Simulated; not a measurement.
# Band extrema and thermoelectric coefficients of SnO2, part 2 of 3

How do electrons and holes move in SnO2? Find the band edges, their curvature and the transport coefficients against doping.

DFT PBEsol, scalar-relativistic, plane waves, PAW; PAW set soft_1.

So far, gap on the ground-state mesh (eV): step 2 (a first look on a coarse mesh) 1.57.

**3. Relaxation**

Gaps and masses hang on the geometry, which is therefore relaxed at this level first.

input.yaml

```yaml
crystal:
  lattice:
    - [-2.0000686112, 2.0000686112, 5.1236788559]
    - [2.0000686112, -2.0000686112, 5.1236788559]
    - [2.0000686112, 2.0000686112, -5.1236788559]
  atoms:
    - { symbol: Sn, position: [0.75, 0.25, 0.5] }
    - { symbol: Sn, position: [0.0, 0.0, 0.0] }
    - { symbol: O, position: [0.79652259, 0.79652259, 0.0] }
    - { symbol: O, position: [0.95347741, 0.45347741, 0.5] }
    - { symbol: O, position: [0.20347741, 0.20347741, 0.0] }
    - { symbol: O, position: [0.54652259, 0.04652259, 0.5] }
kpoints:
  mp_grid: { grid: [8, 8, 8] }
hamiltonian:
  xc: pbesol
  pseudopotentials: { kind: paw, paw: { folder: soft_1 }, xc_functional: pbe }
scf:
  occupations: { method: gaussian, width: 0.02 }
output:
  forces: true
  stress: true
  eigenvalues: true
  write_density: true
  write_potential: true
  elf: true
  volumetric_format: npy
basis:
  ecutwfc: 600.0
relax:
  adjacent_minimum: "off"
  f_tol: 0.005
  max_steps: 80
  cell: { stress_tol: 0.05 }
```

The run is started by

```
> dft run input.yaml --threads 4 --pin off --max-ram 16384MiB --backend cpu --events-out ev --progress --plain --runs-dir out
```

Numbers of over 12 decimals in the logs are rounded to 6 here.

The program printed:

```text
[...]
Crystal: 6 atoms, lattice volume = 81.984 Å³
Basis set: ecut = 600 eV, 2717 PW (Γ), exchange–correlation on 96×96×96 points (8 copies of the dense FFT grid, shifted against one another)
Bands: 32, of which v1, the nominal top of the filled ones, is band 26 counted from 1 (25 counted from 0)
Symmetry: 16 space group operations
[...]
k-points: 59 of 512
[...]
SCF iter   1: F=—  HF=-14143.449102 eV  |F-HF|=—  |Δ(HF+E_count)|=         —  Δρ=6.59e-2  dr2=2.83e0  ethr=3.10e-3  ⟨swp⟩=6.3  Hψ=8633  notcnv=0
[...]
SCF iter   8: F=-14142.805994 eV  HF=-14142.805994 eV  |F-HF|=1.87e-8  |Δ(HF+E_count)|=   9.04e-7  Δρ=4.30e-6  dr2=1.34e-8  ethr=1.92e-10  ⟨swp⟩=16.8  Hψ=16964  notcnv=0
SCF 1 converged in 8 iterations: F = -14142.805994 eV  dr2 = 1.34e-8
[...]
relax step   1: F+E_penalty+E_count = -14142.80599411 eV  Δ(F+E_penalty+E_count) = +0.000e0 eV  max|allowed force component| = 8.514e-2 eV/Å  Δτ_max = 0.0000 Å  P = +0.575 GPa  Ω = 81.984 Å³  (8 SCF iters, dr2 threshold 1.00e-7 eV, accepted)
Crystal: 6 atoms, lattice volume = 82.336 Å³
Basis set: ecut = 600 eV, 2741 PW (Γ), exchange–correlation on 96×96×96 points (8 copies of the dense FFT grid, shifted against one another)
[...]
iter 1 solved again at ethr=7.89e-7 eV; its pass at ethr=3.10e-3 eV (dr2=4.10e-4 eV) is discarded
[...]
SCF iter   4: F=-14142.807849 eV  HF=-14142.807849 eV  |F-HF|=3.65e-7  |Δ(HF+E_count)|=   8.00e-7  Δρ=2.36e-5  dr2=3.36e-7  ethr=1.15e-9  ⟨swp⟩=10.4  Hψ=15903  notcnv=0
SCF 2 converged in 4 iterations: F = -14142.807849 eV  dr2 = 3.36e-7
relax step   2: F+E_penalty+E_count = -14142.80784927 eV  Δ(F+E_penalty+E_count) = -1.855e-3 eV  max|allowed force component| = 3.229e-2 eV/Å  Δτ_max = 0.0058 Å  P = +0.084 GPa  Ω = 82.336 Å³  energy of the carried Pulay correction = -3.287e-5 eV  (4 SCF iters, dr2 threshold 6.00e-7 eV, accepted)
Crystal: 6 atoms, lattice volume = 82.414 Å³
Basis set: ecut = 600 eV, 2737 PW (Γ), exchange–correlation on 96×96×96 points (8 copies of the dense FFT grid, shifted against one another)
[...]
SCF iter   4: F=-14142.808216 eV  HF=-14142.808216 eV  |F-HF|=4.47e-8  |Δ(HF+E_count)|=   9.37e-8  Δρ=6.55e-6  dr2=3.33e-8  ethr=6.70e-10  ⟨swp⟩=11.4  Hψ=15013  notcnv=0
SCF 3 converged in 4 iterations: F = -14142.808216 eV  dr2 = 3.33e-8
relax step   3: F+E_penalty+E_count = -14142.80821566 eV  Δ(F+E_penalty+E_count) = -3.664e-4 eV  max|allowed force component| = 4.466e-4 eV/Å  Δτ_max = 0.0012 Å  P = +0.020 GPa  Ω = 82.414 Å³  energy of the carried Pulay correction = -4.016e-5 eV  (4 SCF iters, dr2 threshold 3.48e-7 eV, accepted)
[...]
relax step   4: F+E_penalty+E_count = -14142.80816463 eV  Δ(F+E_penalty+E_count) = +5.103e-5 eV  max|allowed force component| = 2.039e-2 eV/Å  Δτ_max = 0.0033 Å  P = -0.214 GPa  Ω = 82.487 Å³  energy of the carried Pulay correction = -4.701e-5 eV  (5 SCF iters, dr2 threshold 3.42e-8 eV, rejected (line search))
[...]
relax step   5: F+E_penalty+E_count = -14142.80827443 eV  Δ(F+E_penalty+E_count) = -5.877e-5 eV  max|allowed force component| = 1.833e-3 eV/Å  Δτ_max = 0.0008 Å  P = +0.010 GPa  Ω = 82.416 Å³  energy of the carried Pulay correction = -4.034e-5 eV  (7 SCF iters, accepted)
[...]
SCF iter   4: F=-14142.808314 eV  HF=-14142.808314 eV  |F-HF|=1.46e-11  |Δ(HF+E_count)|=   1.76e-9  Δρ=1.18e-7  dr2=6.50e-12  ethr=1.00e-12  ⟨swp⟩=7.6  Hψ=10170  notcnv=0
SCF 6 converged in 4 iterations: F = -14142.808314 eV  dr2 = 6.50e-12
relax step   6: F+E_penalty+E_count = -14142.80831402 eV  Δ(F+E_penalty+E_count) = -3.959e-5 eV  max|allowed force component| = 1.831e-3 eV/Å  Δτ_max = 0.0000 Å  P = +0.010 GPa  Ω = 82.416 Å³  stress off target by 2.85e-2 GPa  SCF on the basis re-selected at this cell (its energy is not comparable with the rows above)  (4 SCF iters)
basis re-selected at this cell: Δ(F+E_penalty+E_count) = -3.959e-5 eV, ΔP = +0.000 GPa vs the last step (what re-selecting the basis moved, of the pressure what is left beyond the Pulay correction that the steps carried, after the strain that the cell walked since its last selection, with what the two solves' SCF thresholds leave and, on support functions, any second-order correction that the steps lacked; it is no m [...]
SCF converged after 4 iterations
Free energy (F): -14142.808314 eV
[...]
Internal energy: -14142.808314 eV  (E = F + TS)
E sigma→0 (E₀):  -14142.808314 eV
Fermi energy:    7.601246 eV
[...]
--- Forces (eV/Å), atoms counted from 1 ---
  atom   1  Sn     0.00000000    -0.00000000    -0.00000000
  atom   2  Sn    -0.00000000    -0.00000000     0.00000000
  atom   3  O     -0.00000000     0.00000000    -0.00183135
  atom   4  O      0.00000000     0.00000000     0.00183135
  atom   5  O     -0.00000000    -0.00000000     0.00183135
  atom   6  O      0.00000000    -0.00000000    -0.00183135
  max |Σ_I F_I| component: 9.54e-18 eV/Å
--- Stress (GPa, compression-positive) ---
        0.028529      -0.000000       0.000000
       -0.000000       0.028529       0.000000
        0.000000      -0.000000      -0.026692
  P = ⅓ Tr σ = 0.0101 GPa (0.101 kbar)
--- Band table (eV; the first three rows and the last of 59) ---
  k-point 0: bands = [... 22 lower, 6.1760, 6.1760, 6.4608, 6.4608, 8.3736, 12.3462, 16.0698, 16.5629, ... 2 higher]
  k-point 1: bands = [... 22 lower, 5.7157, 6.2157, 6.2357, 6.5416, 9.3430, 12.4528, 16.3372, 16.5098, ... 2 higher]
  k-point 2: bands = [... 22 lower, 5.6892, 6.0150, 6.3062, 6.7038, 11.0395, 12.8625, 15.8302, 16.0609, ... 2 higher]
  k-point 58: bands = [... 22 lower, 5.8146, 5.8146, 6.5620, 6.5620, 11.0350, 11.0350, 14.3968, 14.3968, ... 2 higher]
--- Relaxed structure (5 steps of the walk, 4 accepted, 1 SCFs on fresh bases) ---
  F+E_penalty+E_count = -14142.80831402 eV   max|allowed force component| = 1.831e-3 eV/Å   (the final SCF, on the basis selected at the relaxed cell)
  cell:  # Å, volume = 82.4159 Å³
    - [-2.005164, 2.005164, 5.124496]
    - [2.005164, -2.005164, 5.124496]
    - [2.005164, 2.005164, -5.124496]
  atoms:
    - { symbol: Sn, position: [0.750000, 0.250000, 0.500000] }
    - { symbol: Sn, position: [0, 0, 0] }
    - { symbol: O, position: [0.797131, 0.797131, 0] }
    - { symbol: O, position: [0.952869, 0.452869, 0.500000] }
    - { symbol: O, position: [0.202869, 0.202869, 0] }
    - { symbol: O, position: [0.547131, 0.047131, 0.500000] }
```

The job ended after 28 s (4 threads of Arm Neoverse V1, shared host; peak memory 0.6 GiB; 1.8 min of CPU time).

Relaxation path:

```csv
step,energy less that of the first step (eV),largest force component (eV/Å),pressure (GPa),volume (Å³)
1,0.0000,0.0851,0.58,81.98
2,-0.0019,0.0323,0.08,82.34
3,-0.0022,0.0004,0.02,82.41
4,-0.0022,0.0204,-0.21,82.49
5,-0.0023,0.0018,0.01,82.42
6*,-0.0023,0.0018,0.01,82.42
```

Relaxation steps marked * repeat the geometry before them on a plane-wave basis chosen anew for their cell, so energy and pressure can jump there. Relaxation step 4 was tried and not accepted.

Forces are held to the 16 operations that the run works with; a distortion that breaks them can't arise in this run.

```csv
"conventional cell, symmetrised",before,after,change
a (Å),4.000,4.010,+0.3 %
b (Å),4.000,4.010,+0.3 %
c (Å),10.247,10.249,+0.0 %
volume (Å³/atom),13.66,13.74,+0.5 %
```

Numbers from this step:

```yaml
free_energy: -14142.8083 eV
pressure: 0.01012 GPa
energy_per_atom: -2357.1347 eV
volume_per_atom: 13.74 Å³/atom
vbm_k: 0.25, 0.25, 0.25
gap_on_the_ground_state_mesh: 1.545 eV
direct_gap_on_the_ground_state_mesh: 1.913 eV
```

Electrostatic potential energy in the ac plane of the conventional cell at fractional y = 0.000, with atoms of Sn and O within 0.2 Å of it. With pseudopotentials it is smooth inside the atoms' cores, unlike the true potential.

Ten even steps from '0' (-32 eV) to '9' (14 eV), each cell a mean:
```
86246200046338
33477300157633
67888754688876
24787654578863
00474234336620
02662599834741
78863389624787
99986323347899
99998766788999
99999632479999
99998200059999
99999410279999
99999987899999
99999999999999
99999999999999
99999999999999
99999999999999
46899999999985
01599999999830
01699999999830
46899999999975
45789999998765
43368999987424
98347754686249
```
Columns run along a (4.0 Å; values clipped at the 3rd and 97th percentile), rows up along c (10.2 Å), edges of the conventional cell, whose origin can differ from the input's. Atoms in or near the plane, at fractional coordinates: Sn at (0.50, 0.75), Sn at (0.00, 0.00), O at (0.00, 0.80), O at (0.50, 0.95), O at (0.00, 0.20), O at (0.50, 0.55).

ELF in the ac plane of the conventional cell at fractional y = 0.000, with atoms of Sn and O within 0.2 Å of it. It is the smooth field of the valence electrons, not physical close to the nuclei.

Values, 24 rows by 14 columns, each cell a mean:
```
0.02 0.05 0.14 0.24 0.59 0.77 0.61 0.50 0.71 0.75 0.40 0.19 0.10 0.03
0.15 0.16 0.17 0.21 0.55 0.73 0.63 0.53 0.69 0.70 0.38 0.17 0.17 0.16
0.46 0.40 0.25 0.13 0.27 0.54 0.68 0.70 0.64 0.44 0.18 0.16 0.32 0.44
0.72 0.72 0.58 0.25 0.14 0.22 0.29 0.31 0.28 0.19 0.16 0.40 0.65 0.71
0.43 0.67 0.74 0.41 0.19 0.15 0.10 0.08 0.12 0.17 0.23 0.59 0.75 0.57
0.65 0.75 0.72 0.36 0.18 0.07 0.01 0.00 0.02 0.12 0.22 0.53 0.77 0.72
0.70 0.65 0.48 0.23 0.19 0.10 0.02 0.01 0.05 0.14 0.20 0.31 0.58 0.69
0.31 0.25 0.16 0.13 0.18 0.19 0.16 0.15 0.17 0.19 0.15 0.13 0.19 0.28
0.04 0.04 0.06 0.16 0.31 0.41 0.46 0.47 0.44 0.37 0.24 0.10 0.04 0.04
0.01 0.03 0.15 0.41 0.66 0.77 0.75 0.73 0.77 0.75 0.57 0.29 0.08 0.01
0.01 0.04 0.23 0.58 0.80 0.82 0.61 0.45 0.72 0.84 0.73 0.43 0.13 0.02
0.01 0.03 0.15 0.48 0.75 0.82 0.73 0.64 0.77 0.81 0.66 0.33 0.08 0.01
0.01 0.01 0.05 0.21 0.46 0.63 0.69 0.70 0.67 0.58 0.36 0.12 0.03 0.01
0.01 0.01 0.01 0.04 0.13 0.23 0.30 0.32 0.28 0.19 0.09 0.03 0.01 0.01
0.01 0.01 0.01 0.01 0.01 0.03 0.04 0.04 0.04 0.02 0.01 0.01 0.01 0.01
0.11 0.09 0.06 0.02 0.01 0.01 0.01 0.01 0.01 0.01 0.02 0.04 0.07 0.10
0.49 0.44 0.33 0.16 0.05 0.01 0.01 0.01 0.01 0.02 0.09 0.24 0.38 0.47
0.75 0.76 0.71 0.50 0.20 0.04 0.01 0.01 0.02 0.08 0.32 0.61 0.74 0.75
0.53 0.75 0.83 0.71 0.38 0.10 0.01 0.01 0.04 0.19 0.54 0.78 0.82 0.64
0.54 0.74 0.82 0.70 0.40 0.12 0.02 0.01 0.04 0.21 0.54 0.77 0.82 0.68
0.71 0.69 0.63 0.45 0.20 0.06 0.02 0.01 0.02 0.10 0.30 0.54 0.67 0.71
0.30 0.30 0.25 0.17 0.09 0.07 0.10 0.10 0.08 0.07 0.12 0.21 0.27 0.30
0.08 0.12 0.18 0.17 0.19 0.33 0.46 0.49 0.42 0.27 0.16 0.19 0.16 0.10
0.00 0.02 0.12 0.21 0.41 0.68 0.75 0.76 0.74 0.60 0.27 0.18 0.07 0.01
```
Columns run along a (4.0 Å), rows up along c (10.2 Å), edges of the conventional cell, whose origin can differ from the input's. Atoms in or near the plane, at fractional coordinates: Sn at (0.50, 0.75), Sn at (0.00, 0.00), O at (0.00, 0.80), O at (0.50, 0.95), O at (0.00, 0.20), O at (0.50, 0.55).

Valence density in the ac plane of the conventional cell at fractional y = 0.000, with atoms of Sn and O within 0.2 Å of it. It is the smooth field of the valence electrons, not physical close to the nuclei.

Ten even steps from '_' (0 e/Å³) to '@' (11 e/Å³), each cell a mean:
```
%%++::____::==**--..__..--**
::..______..==++--..______..
____________......__________
::..____________________..::
**==..____..----::..____::++
==::..__..==%%@@**::____..--
__________--**%%++::________
____________..::..__________
____________________________
__________..::::..__________
__________::++**==..________
__________..--==::..________
____________________________
____________________________
____________________________
____________________________
____________________________
....______________________..
++--..__________________::==
++--..__________________::==
....______________________..
____________________________
==::..__________________..--
@@**::______......____..==%%
```
Columns run along a (4.0 Å), rows up along c (10.2 Å), edges of the conventional cell, whose origin can differ from the input's. Atoms in or near the plane, at fractional coordinates: Sn at (0.50, 0.75), Sn at (0.00, 0.00), O at (0.00, 0.80), O at (0.50, 0.95), O at (0.00, 0.20), O at (0.50, 0.55).

**4. Tighter thresholds**

The runs that follow take small differences, which need a base closer to rest than an ordinary relaxation gives.

input.yaml

```yaml
crystal:
  lattice:
    - [-2.0051639893, 2.0051639893, 5.1244956413]
    - [2.0051639893, -2.0051639893, 5.1244956413]
    - [2.0051639893, 2.0051639893, -5.1244956413]
  atoms:
    - { symbol: Sn, position: [0.75, 0.25, 0.5] }
    - { symbol: Sn, position: [0.0, 0.0, 0.0] }
    - { symbol: O, position: [0.7971307345, 0.7971307345, 0.0] }
    - { symbol: O, position: [0.9528692655, 0.4528692655, 0.5] }
    - { symbol: O, position: [0.2028692655, 0.2028692655, 0.0] }
    - { symbol: O, position: [0.5471307345, 0.0471307345, 0.5] }
kpoints:
  mp_grid: { grid: [8, 8, 8] }
hamiltonian:
  xc: pbesol
  pseudopotentials: { kind: paw, paw: { folder: soft_1 }, xc_functional: pbe }
scf:
  occupations: { method: fixed }
output:
  forces: true
  stress: true
  eigenvalues: true
basis:
  ecutwfc: 600.0
relax:
  adjacent_minimum: "off"
  f_tol: 0.001
  max_steps: 60
  cell: { stress_tol: 0.01 }
```

The program printed:

```text
[...]
Crystal: 6 atoms, lattice volume = 82.416 Å³
Basis set: ecut = 600 eV, 2737 PW (Γ), FFT grids on a1+a3, a2+a3, a3, exchange–correlation on 72×72×96 points (8 copies of the dense FFT grid, shifted against one another)
Bands: 32, of which v1, the nominal top of the filled ones, is band 26 counted from 1 (25 counted from 0)
Symmetry: 16 space group operations
[...]
cell:  # Å, volume = 82.4129 Å³
    - [-2.005632, 2.005632, 5.121922]
    - [2.005632, -2.005632, 5.121922]
    - [2.005632, 2.005632, -5.121922]
  atoms:
    - { symbol: Sn, position: [0.750000, 0.250000, 0.500000] }
    - { symbol: Sn, position: [0, 0, 0] }
    - { symbol: O, position: [0.797066, 0.797066, 0] }
    - { symbol: O, position: [0.952934, 0.452934, 0.500000] }
    - { symbol: O, position: [0.202934, 0.202934, 0] }
    - { symbol: O, position: [0.547066, 0.047066, 0.500000] }
[key lines of the parts left out:]
SCF converged after 6 iterations
Free energy (F): -14142.808323 eV
Fermi energy:    6.829542 eV
P = ⅓ Tr σ = 0.0029 GPa (0.029 kbar)
```

The job ended after 18 s (4 threads; peak memory 0.56 GiB; 69 s of CPU time).

Little changed from the start: no atom moved by 0.005 Å and no cell edge by 0.1 %.

Numbers from this step:

```
pressure                            : 0.002915 GPa
direct gap on the ground-state mesh : 1.915 eV
```

**5. Bands over the whole zone**

Transport needs the bands over the whole zone. They are solved at fixed density on 12×12×12 points, with empty bands.

input.yaml

```yaml
crystal:
  lattice:
    - [-2.0056318197, 2.0056318197, 5.1219220373]
    - [2.0056318197, -2.0056318197, 5.1219220373]
    - [2.0056318197, 2.0056318197, -5.1219220373]
  atoms:
    - { symbol: Sn, position: [0.75, 0.25, 0.5] }
    - { symbol: Sn, position: [0.0, 0.0, 0.0] }
    - { symbol: O, position: [0.7970657986, 0.7970657986, 0.0] }
    - { symbol: O, position: [0.9529342014, 0.4529342014, 0.5] }
    - { symbol: O, position: [0.2029342014, 0.2029342014, 0.0] }
    - { symbol: O, position: [0.5470657986, 0.0470657986, 0.5] }
kpoints:
  mp_grid: { grid: [8, 8, 8] }
  band_path:
    path:
      - [[0.0, 0.0, 0.0], [0.0, 0.0, 0.5], [0.25, 0.25, 0.25], [0.0, 0.5, 0.0], [0.0, 0.0, 0.0], [0.5, 0.5, -0.5], [0.28833333, 0.71166667, -0.28833333]]
      - [[-0.28833333, 0.28833333, 0.28833333], [0.0, 0.0, 0.0]]
      - [[0.0, 0.0, 0.5], [-0.07666665, 0.07666665, 0.5]]
      - [[0.5, 0.5, -0.07666665], [0.5, 0.5, -0.5]]
    npoints: 8
hamiltonian:
  xc: pbesol
  pseudopotentials: { kind: paw, paw: { folder: soft_1 }, xc_functional: pbe }
scf:
  occupations: { method: gaussian, width: 0.01 }
  n_extra_bands: 12
output:
  eigenvalues: true
  boltztrap: { nscf_kmesh: [12, 12, 12] }
basis:
  ecutwfc: 600.0
checkpoint:
  read: start.run
  write: ck
  compress: false
  write_wavefunctions: false
  write_every: 100000
```

The program printed:

```text
Warning: checkpoint.read: basis.xc_grid differs: saved 2, current 1 (points along each axis for each point of the dense box; where the key is left out runs that use forces, runs that use the stress, dielectric runs by a finite field, finite-displacement phonons, runs of phonons.displacement_patterns under a GGA or a meta-GGA, phonons by method: dfpt, dielectric runs by the response, runs on support functions, runs on [...]
[...]
Crystal: 6 atoms, lattice volume = 82.413 Å³
Basis set: ecut = 600 eV, 2737 PW (Γ), FFT grids on a1+a3, a2+a3, a3
Bands: 38, of which v1, the nominal top of the filled ones, is band 26 counted from 1 (25 counted from 0)
Symmetry: 16 space group operations
[...]
k-points: 59 of 512
[...]
SCF iter   2: F=-14142.808371 eV  HF=-14142.808371 eV  |F-HF|=2.36e-11  |Δ(HF+E_count)|=   1.74e-8  Δρ=3.53e-7  dr2=1.01e-10  ethr=1.00e-12  ⟨swp⟩=6.4  Hψ=8750  notcnv=0
SCF 1 converged in 2 iterations: F = -14142.808371 eV  dr2 = 1.01e-10
[...]
NSCF: frozen V_eff on 76 k-points
[...]
SCF converged after 2 iterations
Free energy (F): -14142.808371 eV
[...]
Internal energy: -14142.808371 eV  (E = F + TS)
E sigma→0 (E₀):  -14142.808371 eV
Fermi energy:    7.602248 eV
[...]
--- Band table (eV; the first three rows and the last of 59) ---
  k-point 0: bands = [... 22 lower, 6.1763, 6.1763, 6.4602, 6.4602, 8.3749, 12.3437, 16.0725, 16.5727, ... 8 higher]
  k-point 1: bands = [... 22 lower, 5.7167, 6.2160, 6.2350, 6.5410, 9.3432, 12.4508, 16.3396, 16.5172, ... 8 higher]
  k-point 2: bands = [... 22 lower, 5.6886, 6.0158, 6.3061, 6.7036, 11.0390, 12.8616, 15.8278, 16.0622, ... 8 higher]
  k-point 58: bands = [... 22 lower, 5.8156, 5.8156, 6.5613, 6.5613, 11.0338, 11.0338, 14.4010, 14.4010, ... 8 higher]
```

It took 15 s on 4 threads; peak memory 0.64 GiB; 58 s of CPU time.

This step gave:

```
free energy : -14142.8084 eV
```

Electronic bands along the path, in eV, zero at the Fermi level of the run; v1 is the highest filled band, c1 the lowest empty one:

```csv
point,v4,v3,v2,v1,c1,c2
Γ,-1.43,-1.43,-1.14,-1.14,0.77,4.74
halfway,-1.91,-1.59,-1.30,-0.90,3.44,5.26
X,-1.56,-1.56,-0.82,-0.82,6.44,6.44
halfway,-1.50,-1.50,-0.80,-0.80,6.40,6.40
P,-1.47,-1.47,-0.77,-0.77,6.38,6.38
halfway,-1.70,-1.56,-0.94,-0.94,4.74,5.84
N,-1.54,-1.52,-1.33,-1.15,4.09,5.37
halfway,-1.56,-1.51,-1.27,-1.25,2.59,4.85
Γ,-1.43,-1.43,-1.14,-1.14,0.77,4.74
halfway,-1.60,-1.60,-1.08,-1.08,1.95,4.35
M,-1.79,-1.79,-1.04,-1.04,3.43,3.43
halfway,-1.76,-1.54,-1.17,-1.12,3.57,4.05
S,-1.45,-1.43,-1.20,-1.19,4.02,5.35
jump to S0,-1.45,-1.43,-1.20,-1.19,4.02,5.35
halfway,-1.58,-1.49,-1.33,-1.27,2.83,4.97
Γ,-1.43,-1.43,-1.14,-1.14,0.77,4.74
jump to X,-1.56,-1.56,-0.82,-0.82,6.44,6.44
halfway,-1.46,-1.46,-0.83,-0.83,6.25,6.25
R,-1.34,-1.34,-0.84,-0.84,5.92,5.92
jump to G,-1.34,-1.34,-0.84,-0.84,5.92,5.92
halfway,-1.49,-1.49,-1.11,-1.11,4.16,4.16
M,-1.79,-1.79,-1.04,-1.04,3.43,3.43
```

On this path the gap is indirect, 1.55 eV, with the valence top at P and the conduction bottom at Γ. The least direct gap is 1.92 eV.

(Continued in part 3 of 3.)

[Launcher and loader lines and one remark on files are left out of these logs.]

[Logs are printed without paths, hosts, clocks, repeated set-up lines and the standing remarks that a program may print on its own settings, such as how far it seeks lower states.]

[Hosts, paths, dates, database ids (printed as entryN), source tags and the programs' standing remarks are cut or masked in the printed files.]
